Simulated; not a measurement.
# Magnetic state of TbS from several starts

Wanted: the moments of TbS and the energy of each order that was tried.

Program: an electronic-structure code. Level of theory: r²SCAN with U = 2.4 eV on Tb f; plane-wave spin-polarised DFT, collinear, default PAW files, self-consistent single point. Results are calculated unless marked as measured.

This is a report of a sequence of runs, with most program output left out.

In doubt: a part-filled 4f shell, where there is one, can sit in one of many states (steps 2, 3, 4), so energies may not be the lowest and differences between runs may mislead.

**1. The starting structure**

It takes space group Fm-3m (No. 225, cubic). Conventional cell: a = 5.516 Å, b = 5.516 Å, c = 5.516 Å, α = 90.00°, β = 90.00°, γ = 90.00°. Nearest to Tb lie 6 S at 2.76 Å. Nearest to S lie 6 Tb at 2.76 Å. Farther neighbours and most contacts between anions are not listed.

Structure file:

```cif
data_structure
_symmetry_space_group_name_H-M 'Fm-3m'
_symmetry_Int_Tables_number 225
_cell_length_a 5.5160
_cell_length_b 5.5160
_cell_length_c 5.5160
_cell_angle_alpha 90.000
_cell_angle_beta 90.000
_cell_angle_gamma 90.000
_cell_volume 167.83
loop_
_atom_site_label
_atom_site_type_symbol
_atom_site_symmetry_multiplicity
_atom_site_Wyckoff_symbol
_atom_site_fract_x
_atom_site_fract_y
_atom_site_fract_z
_atom_site_occupancy
Tb1 Tb 4 a 0.00000 0.00000 0.00000 1
S1 S 4 b 0.50000 0.00000 0.00000 1
```

**2. Run 1 (ferro +)**

The first start has every moment pointing the same way.

input.yaml reads:

```yaml
crystal:
  lattice:
    - [0.0, 2.758, 2.758]
    - [2.758, 0.0, 2.758]
    - [2.758, 2.758, 0.0]
  atoms:
    - { symbol: Tb, position: [0.0, 0.0, 0.0], spin: 6.0 }
    - { symbol: S, position: [0.5, 0.5, 0.5] }
magnetization:
  spin_polarized: true
kpoints:
  mp_grid: { grid: [10, 10, 10] }
hamiltonian:
  xc: r2scan
  hubbard: { sites: [{ species: Tb, l: f, u_eff: 2.4 }] }
scf:
  occupations: { method: fermi_dirac, width: 0.05 }
  lower_state_search: "off"
checkpoint:
  write: ground.run
  compress: false
  write_wavefunctions: false
  write_every: 100000
```

Command:

```
dft run input.yaml --threads 2 --pin off --max-ram 5120MiB --backend cpu --events-out ev --progress --plain --runs-dir out
```

Elapsed: 15 s, on 2 threads of Arm Neoverse V1, shared host; peak memory 0.47 GiB.

Site moment by atom:

| atom | site moment (μB) |
| --- | --- |
| Tb1 | 5.97 |
| S2 | -0.04 |

The run ends ferromagnetic, with moments up to 5.97 μB.

**3. Order 2, typed as antiferro q=(0,0,1/2) +−**

Wavevectors q are in fractions of the reciprocal vectors of the first cell as typed.

Now an order with opposed moments, at the same cutoff and smearing.

This order needs a doubled cell of 4 atoms.

input.yaml, the sections that differ from step 2:

```yaml
crystal:
  lattice:
    - [0.0, 2.758, 2.758]
    - [2.758, 0.0, 2.758]
    - [5.516, 5.516, 0.0]
  atoms:
    - { symbol: Tb, position: [0.0, 0.0, 0.0], spin: 6.0 }
    - { symbol: Tb, position: [0.0, 0.0, 0.5], spin: -6.0 }
    - { symbol: S, position: [0.5, 0.5, 0.25] }
    - { symbol: S, position: [0.5, 0.5, 0.75] }
kpoints:
  mp_grid: { grid: [10, 10, 5] }
# magnetization, hamiltonian, scf, checkpoint: as in step 2
```

It took 45 s on 2 threads; peak memory 0.87 GiB; 88 s of CPU time.

Site moment by atom:

| atom | site moment (μB) |
| --- | --- |
| Tb1 | 6.05 |
| Tb2 | -6.05 |
| S3 | 0.00 |
| S4 | 0.00 |

The run ends antiferromagnetic, with moments up to 6.05 μB, 2.51 meV an atom below the first run in free energy.

**4. Order 3, typed as antiferro q=(0,1/2,1/2) +−**

The density is converged from the given moments; the state reached depends on that start.

The cell is doubled to 4 atoms to hold this order.

This run holds the same structure in another cell (b 3.900 → 7.801 Å, c 7.801 → 6.756 Å, α 60.0 → 30.0°, β 60.0 → 54.7°).

input.yaml, the sections that differ from step 3:

```yaml
crystal:
  lattice:
    - [0.0, 2.758, 2.758]
    - [5.516, 0.0, 5.516]
    - [5.516, 2.758, 2.758]
  atoms:
    - { symbol: Tb, position: [0.0, 0.0, 0.0], spin: 6.0 }
    - { symbol: Tb, position: [0.0, 0.5, 0.0], spin: -6.0 }
    - { symbol: S, position: [0.5, 0.0, 0.5] }
    - { symbol: S, position: [0.5, 0.5, 0.5] }
kpoints:
  mp_grid: { grid: [10, 5, 10] }
# magnetization, hamiltonian, scf, checkpoint: as in step 3
```

Run time: 49 s. Hardware: 2 threads; peak memory 1 GiB.

Site moment by atom:

| atom | site moment (μB) |
| --- | --- |
| Tb1 | 5.96 |
| Tb2 | -5.96 |
| S3 | 0.01 |
| S4 | -0.01 |

The run ends antiferromagnetic, with moments up to 5.96 μB, 87.9 meV an atom above the first run in free energy.

**5. The states side by side**

Lowest of the starts tried; no proof of the ground state. Ranking, by row:

| typed order | final state | order kept | energy over the lowest (meV an atom) | energy (meV a magnetic atom) | largest moment (μB) | net moment (μB a cell) | atoms |
| --- | --- | --- | --- | --- | --- | --- | --- |
| antiferro q=(0,0,1/2) +- | antiferromagnetic | yes | 0 | 0 | 6.047 | 0 | 4 |
| ferro + | ferromagnetic | yes | 2.508 | 5.016 | 5.974 | 6.026 | 2 |
| antiferro q=(0,1/2,1/2) +- | antiferromagnetic | yes | 90.43 | 180.9 | 5.964 | 0 | 4 |

**6. What came out**

| Property | Result |
| --- | --- |
| lowest state found | antiferromagnetic (typed antiferro q=(0,0,1/2) +−) |
| largest site moment in that state | 6.05 μB |
| net moment a cell in that state | 0 μB |
| next state | ferromagnetic, 5.02 meV a magnetic atom higher |

Of the runs that finished, the antiferromagnetic state from the start «antiferro q=(0,0,1/2) +−» lies lowest, with moments up to 6.05 μB, 5.0 meV a magnetic atom below the next, a ferromagnetic state. The moments on Tb change by no more than 2 % between the orders, so they keep their size.

To bear in mind: Only free energies at a smearing of 0.05 eV are compared; with states at the Fermi level the differences shift at zero width. Only 3 distinct end states were reached, which is no proof of the ground state: further patterns and wavevectors are not in the ranking. The cell is a database entry; whether it is the phase that this substance takes at low temperature was not checked, so the results belong to this structure alone. The program's own search for lower states was off in the run that this rests on. The orders lie much further apart than the couplings allow: they ended in unlike orbital states under U, so the ranking is not one of magnetic orders alone and the state may not be the lowest. Open f shells have many stationary orbital fillings and no spin–orbit coupling acts here, so the state need not be the lowest and spin-only moments miss the orbital part.

[Logs and program files are shortened in this print: banners, set-up blocks, solver, clock and traceback lines can be left out without a mark of their own.]

[Logs are printed without paths, hosts, clocks, repeated set-up lines and the standing remarks that a program may print on its own settings, such as how far it seeks lower states.]

[Hosts, paths, dates, database ids (printed as entryN), source tags and the programs' standing remarks are cut or masked in the printed files.]

[Where a cell is said to come from a database of computed structures, the database is the Materials Project.]
